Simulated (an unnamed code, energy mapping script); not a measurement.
## EuS in the rock-salt structure: J from the energies of magnetic orders

How strongly do the moments of EuS in the rock-salt structure couple under PBE+U (6.6 eV)? The plan is to run several orders and fit a Heisenberg model.

Main program and level: unnamed code; PBE with U = 6.6 eV on Eu f, ortho-atomic projectors; plane waves, U on orthogonalised atomic orbitals unless named otherwise, collinear spin, no spin–orbit coupling.

The experiments to compare with:

“The Influence of Yb Doping and Sintering Conditions on the Magnetocaloric and Mechanical Properties of EuS” (2022, pmc:9457925) reports for EuS, rock salt (NaCl type), by powder X-ray diffraction (spark plasma sintered compact, 1200 C): lattice constant a (cubic lattice constant, sintered at 1200 C (unit not printed …) 5.9691 Å [Sintered polycrystal; unit not printed; table column headed sulfurization condition …].

“Crystal-field mediated electronic transitions of EuS up to 35 GPa” (2022, pmc:8786971) quotes from earlier work for EuS, NaCl-type (B1) (quoted from earlier work): ordering temperature (Curie temperature) 16.2 K [Literature value quoted in the introduction; the same 16.2 K is also printed for EuSe and …].

## 1. The structure

It takes space group Fm-3m (No. 225, cubic). The conventional cell has a = 6.008 Å, b = 6.008 Å, c = 6.008 Å, α = 90.00°, β = 90.00°, γ = 90.00°. Nearest to Eu lie 6 S at 3.00 Å. S has 6 Eu at 3.00 Å nearest. rocksalt prototype, lattice guessed from radii. Farther neighbours and most contacts between anions are not listed.

Coordinates:

```cif
data_structure
_symmetry_space_group_name_H-M 'Fm-3m'
_symmetry_Int_Tables_number 225
_cell_length_a 6.0080
_cell_length_b 6.0080
_cell_length_c 6.0080
_cell_angle_alpha 90.000
_cell_angle_beta 90.000
_cell_angle_gamma 90.000
_cell_volume 216.87
loop_
_atom_site_label
_atom_site_type_symbol
_atom_site_symmetry_multiplicity
_atom_site_Wyckoff_symbol
_atom_site_fract_x
_atom_site_fract_y
_atom_site_fract_z
_atom_site_occupancy
Eu1 Eu 4 a 0.00000 0.00000 0.00000 1
S1 S 4 b 0.50000 0.00000 0.00000 1
```

This cell was built for the study (rocksalt prototype, lattice guessed from radii), not taken from an experiment; the compound need not form in this structure.

The cell was relaxed beforehand in the unnamed code under PBE with U = 6.9 eV on Eu f, ortho-atomic projectors, from parallel moments.

A Hubbard U penalises fractional filling of the shell. It raises the cost of virtual hops to the neighbours, so couplings that rest on such hops usually weaken.

## 2. Probe run

One run in the crystal's own cell, under PBEsol with U = 6.6 eV on Eu f, ortho-atomic projectors, shows which elements keep a moment. Transition or f elements with 0.3 μB or more enter the spin model; moments induced on other atoms do not.

File input.yaml:

```yaml
crystal:
  lattice:
    - [0.0, 3.004001738, 3.004001738]
    - [3.004001738, 0.0, 3.004001738]
    - [3.004001738, 3.004001738, 0.0]
  atoms:
    - { symbol: Eu, position: [0.0, 0.0, 0.0], spin: 7.0 }
    - { symbol: S, position: [0.5, 0.5, 0.5] }
magnetization:
  spin_polarized: true
kpoints:
  mp_grid: { grid: [7, 7, 7] }
hamiltonian:
  xc: pbesol
  hubbard:
    sites: [{ species: Eu, l: f, u_eff: 6.6 }]
    projectors: ortho-atomic
scf:
  occupations: { method: fermi_dirac, width: 0.05 }
output:
  eigenvalues: true
```

Started as:

```
> dft run input.yaml --threads 4 --pin off --max-ram 8192MiB --backend cpu --events-out ev --progress --plain --runs-dir out
```

Numbers of over 12 decimals in the logs are rounded to 6 here.

What it wrote:

```text
Engine: dft, aarch64-unknown-linux-gnu
Pseudopotentials: kind: paw
Pseudopotential: Eu, paw, valence charge 17, recommended cutoff 420 eV (normal), Eu.paw
Pseudopotential: S, paw, valence charge 6, recommended cutoff 420 eV (normal), S.paw
Functional definition: PBEsol
  exchange = pbesol_x
  correlation = pbesol_c
Crystal: 2 atoms, lattice volume = 54.216 Å³
Basis set: ecut = 420 eV, 1067 PW (Γ)
Bands: 22, of which v1, the nominal top of the filled ones, is band 12 counted from 1 (11 counted from 0)
Symmetry: 48 space group operations
Space group: Fm-3m (ITA 225), of the structure as read, at distance tolerance 3.8e-5 Å
Magnetic group: BNS 225.116 (UNI 1618), of the structure as read, at distance tolerance 3.8e-5 Å
k-points: 20 of 343
Non-local potential: Eu, projectors of the file, l = 0: 3, l = 1: 2, l = 2: 2, l = 3: 3
Non-local potential: S, projectors of the file, l = 0: 2, l = 1: 2, l = 2: 2
PAW form: soft (Blöchl's): semilocal exchange-correlation on the pseudo side does not see the compensation charge
PAW frozen core: Eu, regenerated for the run's functional, and the local potential with it (the file was generated under x = pbe(κ = 0.804, μ = 0.219515), c = pbe(β = 0.066725))
PAW frozen core: S, regenerated for the run's functional, and the local potential with it (the file was generated under x = pbe(κ = 0.804, μ = 0.219515), c = pbe(β = 0.066725))
PAW one-centre angular grid: Eu, 590 points (default); XC on 64 Gauss nodes
PAW one-centre angular grid: S, 110 points (default); XC on 64 Gauss nodes
Initial density: superposition of atomic densities (chi_scale 0.1, normalization cell)
Initial wavefunctions: pseudopotential atomic-orbital guess
Functional: x = pbesol(κ = 0.804, μ = 0.123457), c = pbesol(β = 0.046)
SCF iter   1: F=—  HF=-9551.843948 eV  |F-HF|=—  |Δ(HF+E_count)|=         —  Δρ=5.94e-2 (↑5.94e-2 ↓3.28e-2)  dr2=2.22e0  dr2_m=5.70e-1  M=6.999 μB ∫|m|=7.079 μB  β_m=0.30  ethr=3.10e-3  ⟨swp⟩=6.0  Hψ=4514  notcnv=0  defer=5
preconditioner: auto → none  [insulator: Δε(μ)=0.406 eV  Ē_g=14.717 eV  σ=0.050 eV  W_gap=0.96  n_scr=14 (ndim 8)  ℏωp=23.1 eV  f_vac=0.000  D(μ)=0.03/eV (n_scr^D=0)  ε∞_Penn≈3.5]
SCF iter   2: F=—  HF=-9552.014351 eV  |F-HF|=—  |Δ(HF+E_count)|=   1.70e-1  Δρ=2.76e-2 (↑2.76e-2 ↓1.90e-2)  dr2=2.83e-1  dr2_m=2.01e-1  M=6.999 μB ∫|m|=7.093 μB  β_m=0.38  ethr=3.10e-3  ⟨swp⟩=3.0  Hψ=2325  notcnv=0
SCF iter   3: F=—  HF=-9552.821725 eV  |F-HF|=—  |Δ(HF+E_count)|=   8.07e-1  Δρ=1.57e-2 (↑1.57e-2 ↓8.95e-3)  dr2=6.48e-2  dr2_m=5.85e-2  M=7.000 μB ∫|m|=7.123 μB  β_m=0.58  ethr=1.23e-3  ⟨swp⟩=3.4  Hψ=1838  notcnv=0
[...]
iter 1 solved again at ethr=3.08e-8 eV; its pass at ethr=4.35e-6 eV (dr2=7.08e-6 eV) is discarded
SCF iter   1: F=—  HF=-9553.344740 eV  |F-HF|=—  |Δ(HF+E_count)|=         —  Δρ=4.19e-5 (↑4.09e-5 ↓4.19e-5)  dr2=3.04e-7  dr2_m=7.44e-7  M=7.000 μB ∫|m|=7.138 μB  ethr=3.08e-8  ⟨swp⟩=2.3  Hψ=7498  notcnv=0
iteration 1: the SCF starts in the orbital order of the open f shells that the search before it chose, by its bands or by converging an SCF in each of two, with that order's moments; no other order was found more than 0.2 meV higher (one found slightly lower counts as degenerate)
preconditioner: auto → none  [insulator: Δε(μ)=0.858 eV  Ē_g=14.282 eV  σ=0.050 eV  W_gap=1.00  n_scr=14 (ndim 8)  ℏωp=23.1 eV  f_vac=0.000  D(μ)=0.00/eV (n_scr^D=0)  ε∞_Penn≈3.6]
SCF iter   2: F=—  HF=-9553.344743 eV  |F-HF|=—  |Δ(HF+E_count)|=   2.89e-6  Δρ=4.82e-5 (↑4.82e-5 ↓6.46e-6)  dr2=1.40e-6  dr2_m=2.71e-7  M=7.000 μB ∫|m|=7.137 μB  β_m=0.30  ethr=1.32e-9  ⟨swp⟩=2.5  Hψ=1471  notcnv=0
SCF iter   3: F=-9553.344742 eV  HF=-9553.344742 eV  |F-HF|=5.44e-8  |Δ(HF+E_count)|=   5.94e-7  Δρ=8.49e-6 (↑8.49e-6 ↓8.41e-6)  dr2=1.83e-9  dr2_m=3.43e-8  M=7.000 μB ∫|m|=7.137 μB  ethr=4.35e-10  ⟨swp⟩=2.5  Hψ=3350  notcnv=0
SCF 1 converged in 3 iterations: F = -9553.344742 eV  dr2 = 1.83e-9
[...]
SCF converged after 10 iterations (7 of them in the search for the orbital order of the open f shells)
Magnetization: 7.0000 μB (15.0000 up, 8.0000 down)
Absolute magnetization: 7.1372 μB (∫|ρ↑−ρ↓|, with the PAW one-centre terms)
Spin contamination: 0.0090 ħ² per cell (⟨S²⟩ above its minimum at these occupations)
Per-site moments (μB) at R_I (Å): [(6.882748, 1.239150716925), (-0.065420, 1.239150716925)]
Free energy (F): -9553.344742 eV
Harris-Foulkes:  -9553.344742 eV  (|F-HF|=5.44e-8)
Internal energy: -9553.344740 eV  (E = F + TS)
E sigma→0 (E₀):  -9553.344741 eV
Entropy (-TS):   -0.000003 eV (-0.001 meV/atom)
Fermi energy:    8.852982 eV
--- Per-component energies (eV) ---
  E_band       = -28.259303
  E_kinetic    = 455.925771
  E_local      = -2197.013206  (includes V_loc(G=0)·N_el)
  E_nonlocal   = 513.675991
  E_hartree    = 872.962642
  E_xc         = -271.202195
  E_vxc        = -288.673963  (∫ρ·V_xc dr)
  E_hubbard    = 0.167555  (on-site DFT+U / exact-exchange correction)
  E_vhub       = -22.664777  (the Hubbard potential's part of the band-sum identity)
  E_paw        = -6876.435138  (= ΣΔE_a)
  E_vpaw       = -235.432893  (= ΣTr[D̂ρ^β])
  E_aug_tail   = 0.000001  (compensation charges beyond the density's cutoff)
  E_ewald      = -2052.074941
  E_core_change = 0.648780  (= ΣΔE_core)
  E_smearing   = -0.000003  (= −TS)
  E_closure    = -0.000000  (closes the sum)
  Σ components = -9553.344742   (vs F -9553.344742, Δ=0.00e0)
--- Band table (eV; the first three rows and the last of 40) ---
  k-point 0 ↑: bands = [... 8 lower, 7.2230, 7.4070, 7.4070, 7.4070, 8.4501, 8.4501, 8.4501, 10.6054, ... 6 higher]
  k-point 1 ↑: bands = [... 8 lower, 7.2372, 7.3787, 7.3787, 7.4079, 7.9489, 8.1121, 8.1121, 11.0802, ... 6 higher]
  k-point 2 ↑: bands = [... 8 lower, 7.2649, 7.3222, 7.3222, 7.4101, 7.5383, 7.6305, 7.6305, 11.5247, ... 6 higher]
  k-point 19 ↓: bands = [... 8 lower, 11.8234, 12.8868, 14.3971, 14.9284, 15.6415, 17.1462, 17.8511, 18.1211, ... 6 higher]
Occupation matrices written to <dir>
```

It took 2.5 s on 4 threads of Arm Neoverse V1, shared host; peak memory 0.36 GiB; 7.7 s of CPU time.

Spin moment in the sphere by atom:

```csv
atom,spin moment in the sphere (μB)
Eu1,6.88
S2,-0.07
```

The run ends ferromagnetic; Eu carries the moments.

## 3. One set of occupation matrices for all orders

A corrected shell can settle in several orbital fillings. One parallel run, with an occupation width a fifth wider than the orders use, therefore is to supply the occupation matrices. All orders start from them.

Changes to input.yaml since step 2:

```diff
@@ -13,3 +13,3 @@
 hamiltonian:
-  xc: pbesol
+  xc: pbe
   hubbard:
@@ -18,3 +18,3 @@
 scf:
-  occupations: { method: fermi_dirac, width: 0.05 }
+  occupations: { method: fermi_dirac, width: 0.036 }
 output:
```

What it wrote:

```text
[...]
Crystal: 2 atoms, lattice volume = 54.216 Å³
Basis set: ecut = 420 eV, 1067 PW (Γ)
Bands: 22, of which v1, the nominal top of the filled ones, is band 12 counted from 1 (11 counted from 0)
Symmetry: 48 space group operations
[...]
k-points: 20 of 343
[...]
SCF iter   1: F=—  HF=-9671.010006 eV  |F-HF|=—  |Δ(HF+E_count)|=         —  Δρ=5.98e-2 (↑5.98e-2 ↓3.32e-2)  dr2=2.38e0  dr2_m=5.73e-1  M=7.000 μB ∫|m|=7.077 μB  β_m=0.30  ethr=3.10e-3  ⟨swp⟩=6.0  Hψ=4363  notcnv=0  defer=3
[...]
SCF iter   4: F=-9672.551732 eV  HF=-9672.551732 eV  |F-HF|=6.74e-8  |Δ(HF+E_count)|=   5.11e-8  Δρ=7.94e-6 (↑7.94e-6 ↓7.29e-6)  dr2=4.45e-9  dr2_m=2.70e-8  M=7.000 μB ∫|m|=7.132 μB  ethr=8.01e-11  ⟨swp⟩=1.0  Hψ=2380  notcnv=0
SCF 1 converged in 4 iterations: F = -9672.551732 eV  dr2 = 4.45e-9
[...]
SCF converged after 11 iterations (7 of them in the search for the orbital order of the open f shells)
an eigenvalue changed by more than its tolerance at an iteration that met the thresholds in force, so the SCF went on 1 time: the last check found none over its tolerance
Magnetization: 7.0000 μB (15.0000 up, 8.0000 down)
Absolute magnetization: 7.1322 μB (∫|ρ↑−ρ↓|, with the PAW one-centre terms)
[...]
Per-site moments (μB) at R_I (Å): [(6.886692, 1.239150716925), (-0.063087, 1.239150716925)]
Free energy (F): -9672.551732 eV
[...]
Internal energy: -9672.551732 eV  (E = F + TS)
E sigma→0 (E₀):  -9672.551732 eV
Entropy (-TS):   -0.000000 eV (-0.000 meV/atom)
Fermi energy:    9.028437 eV
[...]
--- Band table (eV; the first three rows and the last of 40) ---
  k-point 0 ↑: bands = [... 8 lower, 7.3438, 7.5225, 7.5225, 7.5225, 8.5584, 8.5584, 8.5584, 10.8871, ... 6 higher]
  k-point 1 ↑: bands = [... 8 lower, 7.3579, 7.4950, 7.4950, 7.5234, 8.0729, 8.2275, 8.2275, 11.3157, ... 6 higher]
  k-point 2 ↑: bands = [... 8 lower, 7.3855, 7.4400, 7.4400, 7.5255, 7.6581, 7.7487, 7.7487, 11.7555, ... 6 higher]
  k-point 19 ↓: bands = [... 8 lower, 12.0414, 13.0977, 14.6100, 15.1183, 15.8186, 17.3430, 18.0393, 18.3083, ... 6 higher]
Occupation matrices written to <dir>
```

Wall time 2.6 s (4 threads); peak memory 0.36 GiB; 8.2 s of CPU time.

This step gave:

| Item | Value |
| --- | --- |
| final state | ferromagnetic |
| electrons in the corrected shells | 6.972 e |
| largest moment | 6.887 μB |

## 4. Parallel start in cell A (4 atoms)

The parallel order is the zero of energy for this cell and mesh.

File input.yaml:

```yaml
crystal:
  lattice:
    - [0.0, -3.004001738, -3.004001738]
    - [0.0, 3.004001738, -3.004001738]
    - [6.008003476, 0.0, 0.0]
  atoms:
    - { symbol: Eu, position: [0.5, 0.5, 0.5], spin: 7.0 }
    - { symbol: Eu, position: [0.0, 0.0, 0.0], spin: 7.0 }
    - { symbol: S, position: [0.5, 0.5, 0.0] }
    - { symbol: S, position: [0.0, 0.0, 0.5] }
magnetization:
  spin_polarized: true
kpoints:
  mp_grid: { grid: [6, 6, 5] }
hamiltonian:
  xc: pbe
  hubbard:
    sites:
      - { species: Eu, l: f, u_eff: 6.6 }
      - { site: 0, l: f, u_eff: 6.6, starting_ns: [{ spin: up, occupation_matrix: eu1_major }, { spin: down, occupation_matrix: eu1_minor }] }
      - { site: 1, l: f, u_eff: 6.6, starting_ns: [{ spin: up, occupation_matrix: eu1_major }, { spin: down, occupation_matrix: eu1_minor }] }
    projectors: ortho-atomic
    occupation_matrices:
      eu1_major:
        matrix:
          - [0.993, 0.0, 0.0, 0.0, 0.0, 0.0, 0.0]
          - [0.0, 0.995, 0.0, 0.0, 0.0, 0.001, 0.0]
          - [0.0, 0.0, 0.995, 0.0, 0.0, 0.0, -0.001]
          - [0.0, 0.0, 0.0, 0.996, 0.0, 0.0, 0.0]
          - [0.0, 0.0, 0.0, 0.0, 0.996, 0.0, 0.0]
          - [0.0, 0.001, 0.0, 0.0, 0.0, 0.994, 0.0]
          - [0.0, 0.0, -0.001, 0.0, 0.0, 0.0, 0.994]
      eu1_minor:
        matrix:
          - [0.003, 0.0, 0.0, 0.0, 0.0, 0.0, 0.0]
          - [0.0, 0.002, 0.0, 0.0, 0.0, -0.001, 0.0]
          - [0.0, 0.0, 0.002, 0.0, 0.0, 0.0, 0.001]
          - [0.0, 0.0, 0.0, 0.001, 0.0, 0.0, 0.0]
          - [0.0, 0.0, 0.0, 0.0, 0.001, 0.0, 0.0]
          - [0.0, -0.001, 0.0, 0.0, 0.0, 0.002, 0.0]
          - [0.0, 0.0, 0.001, 0.0, 0.0, 0.0, 0.002]
scf:
  occupations: { method: fermi_dirac, width: 0.03 }
output:
  eigenvalues: true
  write_density: true
  write_potential: true
  elf: true
  volumetric_format: npy
```

What it wrote:

```text
Warning: crystal.symmetry: narrowed to the stabiliser of the occupation matrices — unitary ops 32 → 16; lowered by the specified shells (site 0, l: f), (site 1, l: f); largest admitted image defect 4.4e-16, smallest excluded 4.8e-4 — at a rounding scale rather than a splitting's, so precision (not physics) most likely lowered the group: (i) a fixed point transcribed at too few decimals — re-emit the block at full precision (to 7 decimals or more, rounded to nearest) from a symmetrised source (a converged report's `n_mat` / `n_mat_spinor`) (of a frozen-density pass: in the run whose state it reads); [rest of the remark cut]
[...]
Crystal: 4 atoms, lattice volume = 108.433 Å³
Basis set: ecut = 420 eV, 2101 PW (Γ)
Bands: 36, of which v1, the nominal top of the filled ones, is band 23 counted from 1 (22 counted from 0)
Symmetry: 16 space group operations
k-points: 39 of 180
[...]
Starting moments: Σ|m| = 14 μB on 2 of 4 sites
[...]
SCF iter   1: F=—  HF=-19341.598243 eV  |F-HF|=—  |Δ(HF+E_count)|=         —  Δρ=2.82e-1 (↑2.82e-1 ↓2.11e-1)  dr2=6.27e0  dr2_m=6.00e1  M=14.000 μB ∫|m|=14.546 μB  β_m=1.00  ethr=3.10e-3  ⟨swp⟩=6.1  Hψ=10650  notcnv=0
[...]
spin=Collinear: Resta preconditioning applied to the charge; magnetization (m = ρ↑ − ρ↓) channel mixes plain (no charge-response kernel on spin).
SCF iter   2: F=—  HF=-19328.227062 eV  |F-HF|=—  |Δ(HF+E_count)|=    1.34e1  Δρ=5.03e-2 (↑5.03e-2 ↓2.20e-2)  dr2=1.68e0  dr2_m=1.12e0  M=14.000 μB ∫|m|=14.359 μB  β_m=1.00  ethr=3.10e-3  ⟨swp⟩=4.4  Hψ=7888  notcnv=0  defer=235
[...]
SCF iter   5: F=—  HF=-19342.217539 eV  |F-HF|=—  |Δ(HF+E_count)|=    4.27e0  Δρ=5.79e-3 (↑1.62e-3 ↓5.79e-3)  dr2=1.47e-2  dr2_m=1.31e-2  M=14.000 μB ∫|m|=14.276 μB  β_m=0.30  ethr=7.53e-5  ⟨swp⟩=4.5  Hψ=6640  notcnv=0  defer=240
[...]
spin-set hold released at iteration 5 (site moments contracting): the magnetisation degrees of freedom join the quasi-Newton model from the next iteration; the mixer history was flushed
SCF iter   6: F=—  HF=-19343.587399 eV  |F-HF|=—  |Δ(HF+E_count)|=    1.37e0  Δρ=5.84e-3 (↑3.51e-3 ↓5.84e-3)  dr2=3.90e-3  dr2_m=2.14e-2  M=14.000 μB ∫|m|=14.268 μB  β_m=0.60  ethr=3.20e-5  ⟨swp⟩=4.6  Hψ=6544  notcnv=0  defer=245
[...]
SCF iter  12: F=-19345.103367 eV  HF=-19345.103367 eV  |F-HF|=2.03e-8  |Δ(HF+E_count)|=   1.47e-7  Δρ=1.87e-6 (↑1.87e-6 ↓1.53e-6)  dr2=1.35e-8  dr2_m=3.68e-10  M=14.000 μB ∫|m|=14.264 μB  ethr=2.00e-10  ⟨swp⟩=1.2  Hψ=7752  notcnv=0
SCF 1 converged in 12 iterations: F = -19345.103367 eV  dr2 = 1.35e-8
[...]
SCF converged after 12 iterations
[...]
Magnetization: 14.0000 μB (30.0000 up, 16.0000 down)
Absolute magnetization: 14.2639 μB (∫|ρ↑−ρ↓|, with the PAW one-centre terms)
[...]
Per-site moments (μB) at R_I (Å): [(6.886685, 1.239150716925), (6.886685, 1.239150716925), (-0.063007, 1.239150716925), (-0.063007, 1.239150716925)]
Free energy (F): -19345.103367 eV
[...]
Internal energy: -19345.103367 eV  (E = F + TS)
E sigma→0 (E₀):  -19345.103367 eV
Fermi energy:    9.004654 eV
[...]
--- Specified on-site occupations, and those of the state reported ---
  electrons in the specified blocks: 13.9520 specified, 13.9447 found
  site 0 (l=f) ↓: largest change of an orbital's occupation 0.0010; electrons 0.0130 specified, 0.0103 found; spectral distance 0.0012
[...]
site 0 (l=f) ↑: largest change of an orbital's occupation 0.0004; electrons 6.9630 specified, 6.9620 found; spectral distance 0.0006
[...]
--- Band table (eV; the first three rows and the last of 78) ---
  k-point 0 ↑: bands = [... 19 lower, 7.4663, 7.4663, 7.4911, 7.5223, 7.5223, 7.5225, 8.1253, 8.1253, ... 9 higher]
  k-point 1 ↑: bands = [... 19 lower, 7.4610, 7.4622, 7.4706, 7.5091, 7.5091, 7.5115, 8.0903, 8.1222, ... 9 higher]
  k-point 2 ↑: bands = [... 19 lower, 7.4584, 7.4584, 7.4784, 7.4784, 7.4837, 7.5213, 7.6847, 8.1418, ... 9 higher]
  k-point 38 ↓: bands = [... 19 lower, 13.3007, 14.3451, 14.3451, 15.0596, 15.0596, 16.1603, 16.1603, 17.0325, ... 9 higher]
Occupation matrices written to <dir>
```

The job ended after 10 s (4 threads; peak memory 0.6 GiB).

Spin moment in the sphere by atom:

```csv
atom,spin moment in the sphere (μB)
Eu1,6.89
Eu2,6.89
S3,-0.06
S4,-0.06
```

The run ends ferromagnetic.

Spin density in the ac plane of the conventional cell at fractional y = 0.000, with atoms of Eu and S within 0.2 Å of it.

Ten even steps from '0' (0 e/Å³) to '9' (15 e/Å³), each cell a mean:
```
72000000000000005
10000000000000000
00000000000000000
00000000000000000
00000000000000000
00000000000000000
00000000100000000
00000002640000000
00000003961000000
00000001320000000
00000000000000000
00000000000000000
00000000000000000
00000000000000000
00000000000000000
31000000000000002
93000000000000017
```
Columns run along a (6.0 Å), rows up along c (6.0 Å), edges of the conventional cell, whose origin can differ from the input's. Atoms in or near the plane, at fractional coordinates: Eu at (0.50, 0.50), Eu at (0.00, 0.00), S at (0.00, 0.50), S at (0.50, 0.00).

ELF in the ac plane of the conventional cell at fractional y = 0.000, with atoms of Eu and S within 0.2 Å of it. It is the smooth field of the valence electrons, not physical close to the nuclei.

Values, 9 rows by 16 columns, each cell a mean:
```
0.54 0.72 0.58 0.17 0.33 0.76 0.83 0.60 0.50 0.75 0.83 0.56 0.14 0.39 0.71 0.63
0.42 0.32 0.15 0.05 0.18 0.48 0.64 0.69 0.70 0.67 0.58 0.32 0.07 0.09 0.25 0.39
0.53 0.50 0.42 0.22 0.07 0.08 0.16 0.26 0.28 0.21 0.11 0.06 0.13 0.34 0.47 0.53
0.67 0.81 0.81 0.54 0.13 0.32 0.66 0.71 0.68 0.71 0.49 0.15 0.30 0.75 0.83 0.73
0.17 0.62 0.84 0.60 0.17 0.49 0.76 0.42 0.25 0.67 0.67 0.24 0.34 0.80 0.78 0.33
0.79 0.83 0.78 0.49 0.11 0.23 0.54 0.68 0.69 0.63 0.37 0.11 0.27 0.69 0.82 0.81
0.36 0.33 0.26 0.14 0.07 0.11 0.18 0.24 0.25 0.21 0.14 0.08 0.09 0.21 0.30 0.35
0.58 0.48 0.25 0.07 0.23 0.60 0.77 0.80 0.80 0.79 0.70 0.41 0.08 0.14 0.39 0.55
0.36 0.69 0.64 0.21 0.34 0.78 0.81 0.44 0.31 0.68 0.84 0.58 0.15 0.45 0.74 0.50
```
Columns run along a (6.0 Å), rows up along c (6.0 Å), edges of the conventional cell, whose origin can differ from the input's. Atoms in or near the plane, at fractional coordinates: Eu at (0.50, 0.50), Eu at (0.00, 0.00), S at (0.00, 0.50), S at (0.50, 0.00).

(Continued in part 2 of 3.)

[Logs and program files are shortened in this print: banners, set-up blocks, solver, clock and traceback lines can be left out without a mark of their own.]

[Logs are printed without paths, hosts, clocks, repeated set-up lines and the standing remarks that a program may print on its own settings, such as how far it seeks lower states.]

[Hosts, paths, dates, database ids (printed as entryN), source tags and the programs' standing remarks are cut or masked in the printed files.]

[Where a cell is said to come from a database of computed structures, the database is the Materials Project.]
